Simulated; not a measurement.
# Mg_Al (+1) in a 54-atom cell of AlN (F-43m), part 2 of 2

How does the lattice of AlN (F-43m) respond to Mg_Al at charge +1, and which states lie at the filling edge? The model is a cell of 54 host atoms with 1 Al taken out and 1 Mg put in.

Plane-wave PAW DFT, r2SCAN; relaxation and single points of a defect supercell at fixed charge in a uniform background.

So far: Set-up; Relaxing the atoms, r2SCAN.

## 3. Levels and charges at this geometry

Level of this step: plane-wave PAW DFT, r2SCAN; single point of a charged defect supercell on the structure relaxed with r2SCAN; PAW set soft_1.

Defect states can disperse in a cell of this size, so the energy is taken again at a 2×2×2 shifted mesh, on the relaxed structure. This run also reports how far each state near the gap is spread.

The sampling is now a 2×2×2 shifted mesh.

The input, qp1.point/input.yaml:

```yaml
crystal:
  checkpoint: "../qp1.relax.run"
  host: checkpoint
total_charge: 1
basis:
  ecutwfc: 500
  xc_grid: 2
hamiltonian:
  xc: r2scan
  pseudopotentials: { kind: paw, paw: { folder: soft_1 } }
kpoints:
  mp_grid: { grid: [2, 2, 2], shift: [0.5, 0.5, 0.5] }
scf:
  occupations: { method: fermi_dirac, width: 0.01 }
  max_iter: 60
output:
  forces: true
  eigenvalues: true
  charged_corrections:
    epsilon: 4.64
    static_epsilon: 8.51
    defect_position: [0.333333, 0.666667, 0.666667]
  eigenstates: { localisation: true }
  populations: true
  band_densities: [{ bands: [v1, v1] }, { bands: [c1, c1] }]
  write_density: true
  write_potential: true
  volumetric_format: npy
checkpoint:
  read: "../qp1.relax.run"
  write: "../qp1.point.run"
  compress: false
  write_wavefunctions: false
  write_every: 100000
```

Launch:

```sh
$ dft run input.yaml --threads 4 --pin off --max-ram 7536MiB --backend cpu --events-out ev --progress --plain --runs-dir out
```

Numbers of over 12 decimals in the logs are rounded to 6 here.

Log:

```text
[...]
crystal.checkpoint: the structure is that of <dir>, a `relax` run, at its step 7: its result, under r2scan at a charge of 1 e; 54 atoms read, 0 with a starting moment; crystal.structure_sha256 for this input is
[...]
Crystal: 54 atoms, lattice volume = 563.102 Å³
Basis set: ecut = 500 eV, 14331 PW (Γ), exchange–correlation on 144×144×144 points (8 copies of the dense FFT grid, shifted against one another)
Bands: 165, of which v1, the nominal top of the filled ones, is band 111 counted from 1 (110 counted from 0)
Symmetry: 1 space group operations
[...]
k-points: 4 of 8 (time reversal used)
[...]
Stability of the state it starts from, as read at its close in the unpolarized treatment: not read negative (Ritz values of 1 − χ₀K, real part plus size of imaginary part, from 1.1 to 1.2, by its mixing steps under no symmetry)
[...]
SCF iter  16: F=-26456.753081 eV  HF=-26456.753081 eV  |F-HF|=1.58e-8  |Δ(HF+E_count)|=   3.16e-8  Δρ=1.73e-6  dr2=2.29e-8  dr2_τ=1.09e-9  ethr=4.50e-11  ⟨swp⟩=20.2  Hψ=5895  notcnv=0
SCF 1 converged in 16 iterations: F = -26456.753081 eV  dr2 = 2.29e-8
[...]
SCF converged after 16 iterations
Free energy (F): -26456.753081 eV
[...]
Internal energy: -26456.736079 eV  (E = F + TS)
E sigma→0 (E₀):  -26456.744580 eV
Entropy (-TS):   -0.017001 eV (-0.315 meV/atom)
Fermi energy:    6.691124 eV
[...]
--- Forces (eV/Å), atoms counted from 1 ---
  atom   1  Al     0.03794014     0.02881014     0.04062954
  atom   2  N     -0.04556056    -0.05826951    -0.04409887
  [... 2 atoms left out ...]
  atom   5  Al     0.03644903     0.02939781     0.02410024
  [... 12 atoms left out ...]
  atom  18  N     -0.02487143     0.01276659     0.05025188
  [... 4 atoms left out ...]
  atom  23  Al     0.08140251    -0.08961610     0.03651887
  [... 1 atom left out ...]
  atom  25  Al     0.00856495     0.03904357     0.03434702
  [... 4 atoms left out ...]
  atom  30  N      0.06673471    -0.00721654    -0.00485247
  atom  31  Al     0.02912459     0.08140377    -0.08946468
  [... 2 atoms left out ...]
  atom  34  N      0.00411047     0.06955910    -0.02256451
  atom  35  Mg    -0.03673961    -0.05043915    -0.04014974
  atom  36  N      0.00715332     0.02095840     0.00466688
  [... 16 atoms left out ...]
  atom  53  Al    -0.09070844     0.01889071     0.09653793
  [... 1 atom left out ...]
  max |Σ_I F_I| component: 1.78e-2 eV/Å
--- Charged-cell corrections in eV (Makov–Payne, q = +1.000 e, ε = 4.640 of the electrons, 8.510 with the ions) ---
[...]
E_corr1          = +0.542727  (monopole, q²α_M/2εL)
  F Makov-Payne    = n/a  (the rows are of the electrons' constant alone; dft place-levels tells what screens the charge)
[...]
--- Band table (eV) ---
[...]
[... further k-points left out ...]
--- Löwdin populations: 54 sites ---
  site symbol       q [e]
     0     Al      1.8754
     1      N      6.0309
  [... 2 atoms left out ...]
     4     Al      1.9012
  [... 12 atoms left out ...]
    17      N      6.0519
  [... 4 atoms left out ...]
    22     Al      1.9004
  [... 1 atom left out ...]
    24     Al      1.9015
  [... 4 atoms left out ...]
    29      N      6.0538
    30     Al      1.9006
  [... 2 atoms left out ...]
    33      N      6.0510
    34     Mg      8.3729
    35      N      6.1382
  [... 16 atoms left out ...]
    52     Al      1.9006
  [... 1 atom left out ...]
  spilling = 0.007722 (of n_electrons = 222.000000)
--- Band densities, each state counted as filled ---
  window                                       electrons  max residual (eV)  cut levels
  bands: [v1, v1]                               2.000000             2.2e-8           0
  bands: [c1, c1]                               2.000000             1.0e-7           0
```

The job ended after 59 s (4 threads of Arm Neoverse V1, shared host; peak memory 2.5 GiB).

The column dr2 measures how far the density is from self-consistency, as an energy; F and HF (Harris–Foulkes) agree once it is small.

Under r2SCAN at a 2×2×2 shifted mesh the largest force component on this structure is 0.10 eV/Å.

States next to the filling edge at the first k-point, on the run's own zero (eigenstates.tsv). The participation number counts the atoms that a state is spread over, of 54; bands count from 0.

```csv
spin,band,energy (eV),occupation,participation,largest share on,share
both,104,6.275,2.00,30.1,N26,0.05
both,105,6.346,2.00,26.5,N16,0.08
both,106,6.347,2.00,26.3,N12,0.09
both,107,6.499,2.00,5.4,N36,0.40
both,108,6.521,2.00,25.4,N10,0.07
both,109,6.524,2.00,25.5,N10,0.07
both,110,6.724,0.07,12.2,N30,0.20
both,111,6.727,0.05,12.2,N34,0.20
both,112,11.851,0.00,50.2,Al9,0.03
both,113,11.917,0.00,50.1,Al9,0.03
both,114,11.921,0.00,50.1,Al9,0.03
```

Löwdin populations of the atoms near the centre, and their excess over far atoms of the same element, which can also hold differences between inequivalent host sites (the log counts sites from 0):

| atom | distance from the centre (Å) | electrons | excess |
| --- | --- | --- | --- |
| Mg35 | 0.01 | 8.373 | - |
| N36 | 2.00 | 6.138 | 0.119 |
| N18 | 2.05 | 6.052 | 0.033 |
| N30 | 2.05 | 6.054 | 0.034 |
| N34 | 2.05 | 6.051 | 0.032 |
| Al23 | 3.09 | 1.900 | 0.027 |
| Al31 | 3.09 | 1.901 | 0.027 |
| Al53 | 3.09 | 1.901 | 0.027 |

Valence density in the ac plane at fractional y = 0.667, through the centre, with atoms of Al and Mg within 0.45 Å of it. It is the smooth field of the valence electrons, not physical close to the nuclei.

Values in e/Å³, 13 rows by 16 columns, each cell a mean:
```
 0  0  0  0  0  0  0  0  0  0  0  0  0  0  0  0
 0  0  0  0  0  0  1  0  0  0  0  0  0  0  0  0
 1  1  1  0  0  0  1  1  1  0  0  1  1  1  0  0
 0  1  1  0  3  7  1  1  1  0  0  0  1  1  0  0
 0  0  0  0  2 15  5  0  0  0  0  0  0  0  0  0
 0  0  0  0  0  0  1  0  0  0  0  0  0  0  0  0
 1  1  1  0  0  0  1  1  0  0  0  1  1  0  0  0
 0  1  1  0  0  0  1  1  1  0  0  1  1  1  0  0
 0  0  0  0  0  0  0  0  0  0  0  0  0  0  0  0
 0  0  0  0  0  0  0  0  0  0  0  0  0  0  0  0
 0  1  0  0  0  0  1  1  0  0  0  1  1  0  0  0
 0  1  1  0  0  0  1  1  1  0  0  1  1  1  0  0
 0  0  1  0  0  0  0  1  1  0  0  0  1  1  0  0
```
Columns run along a (9.3 Å), rows up along c (9.3 Å). Atoms in or near the plane, at fractional coordinates: Al at (0.00, 0.00), Al at (0.00, 0.33), Al at (0.00, 0.67), Al at (0.33, 0.00), Al at (0.33, 0.33), Mg at (0.33, 0.67), Al at (0.67, 0.00), Al at (0.67, 0.33), Al at (0.67, 0.67).

Electrostatic potential energy in the ac plane at fractional y = 0.667, through the centre, with atoms of Al and Mg within 0.45 Å of it. With pseudopotentials it is smooth inside the atoms' cores, unlike the true potential.

Ten even steps from '_' (-8 eV) to '@' (17 eV), each cell a mean:
```
%%++__--****==..++%%--..++****::::####..::****++..--
....__--**##**--........==**##++::....__::++##**++::
==----++**####**++--::==++**####**==--::==**######**
**++++**####****##**++++**####********++++**##****##
**==::==****++++****++::--****====**++::..++**++==++
::==----**++--..::==++--::++==..__..==--__::++::__..
--::==++**++..______--++++++--..====::--==++++....++
@@--::++##**::________==****==..**@@**..==****::::%%
%%++..==****==..______..++##**::::####..::****++..==
....__--**##**==..____::++**##++::....__::++****==..
--::--++**####**++==--++****####**==----==**####**++
**++==**####**************##**********++++**##******
**++..::****++==++**++==++****====++++--..++**++==++
::==::..==++::__..--++::--++==..__..==--..--++--__..
--..====++==..::==::::====++--__====::--==++++::..++
@@==::++**++..==@@%%..--****==..**@@**..==****--::%%
%%++..--****--..**@@--..++##**--::####::::****++..--
....__--**##**--..::....++**##**::..::__..++****==..
==::--++**####**==--::--++**####**==--::==****##**++
**++++**####********++++**##**********++++**********
**++..::****++==++**==..==**++====**++::..++**++====
::==::__==++..__..--==....++==..__..==--__::++::____
--..====++==..--++::::====++--__====..--==++++....++
@@==..++**++..==@@%%::--****==..**@@**..==****--..%%
```
Columns run along a (9.3 Å; values clipped at the 3rd and 97th percentile), rows up along c (9.3 Å). Atoms in or near the plane, at fractional coordinates: Al at (0.00, 0.00), Al at (0.00, 0.33), Al at (0.00, 0.67), Al at (0.33, 0.00), Al at (0.33, 0.33), Mg at (0.33, 0.67), Al at (0.67, 0.00), Al at (0.67, 0.33), Al at (0.67, 0.67).

From the caveats of place-levels on the r2SCAN run of this state at a 2×2×2 shifted mesh, each cut to its opening words:

- charge +1: how wide its charge is, is not read beside other atoms or cores, and a band state would take no correction
- charge +1: its alignment with the host at atomic sites is doubtful: the mean over the far sites moves by -0.1462 eV from their farther parts to their nearer, more than [...]

## 4. Summary of results

```yaml
charge: +1
total_moment: none, the run has no spin polarisation
energy_over_the_lowest_state_of_this_charge_uncorrected: 0.20 eV
energy_gained_in_the_first_finished_relaxation_of_this_state_as_set_up: 2.07 eV, from the randomly displaced start
largest_displacement_from_the_ideal_sites: 0.16 Å
neighbours_of_mg35: N 2.00, N 2.05, N 2.05, N 2.05, Al 3.09, Al 3.09, Al 3.09, Al 3.10, Al 3.10, Al 3.10, Al 3.11, Al 3.11, Al 3.11, Al 3.12 Å
move_of_mg35_off_its_site: 0.00 Å
states_at_the_filling_edge: filled in part
```

**Reading.** At charge +1 the cell relaxes by 2.07 eV from its start (a figure that depends in part on that start) in its first finished relaxation; after the last one (r2SCAN) atoms stand up to 0.16 Å from the ideal sites. place-levels (r2SCAN) holds charge +1 at 2 μB (lowest) and 0 μB (0.13 eV over the lowest), and puts (+1/0) at -0.02 eV above the valence top, with a gap of 3.92 eV. Another run of this charge, with another spin or start, lies 0.20 eV lower under r2SCAN at a 2×2×2 shifted mesh, a margin that sampling or further relaxation can turn. The energy fell by 2.073 eV from the randomly displaced start; against the sites as typed, N34 ends farthest off, by 0.16 Å, once the mean shift is taken out. Under r2SCAN at a 2×2×2 shifted mesh, some levels at the filling edge are filled in part, under a smearing of 0.01 eV. What this leaves open: r2SCAN makes the gap too small and tends to spread out bound carriers.

[Logs are printed without paths, hosts, clocks, repeated set-up lines and the standing remarks that a program may print on its own settings, such as how far it seeks lower states.]

[Hosts, paths, dates, database ids (printed as entryN), source tags and the programs' standing remarks are cut or masked in the printed files.]

[A defect's name tells the site on which it was built; relaxed atoms can leave that site.]

[For some hosts the program warned that the k-mesh of the response run may be too coarse for force constants and the static dielectric constant; such warnings are not shown here.]
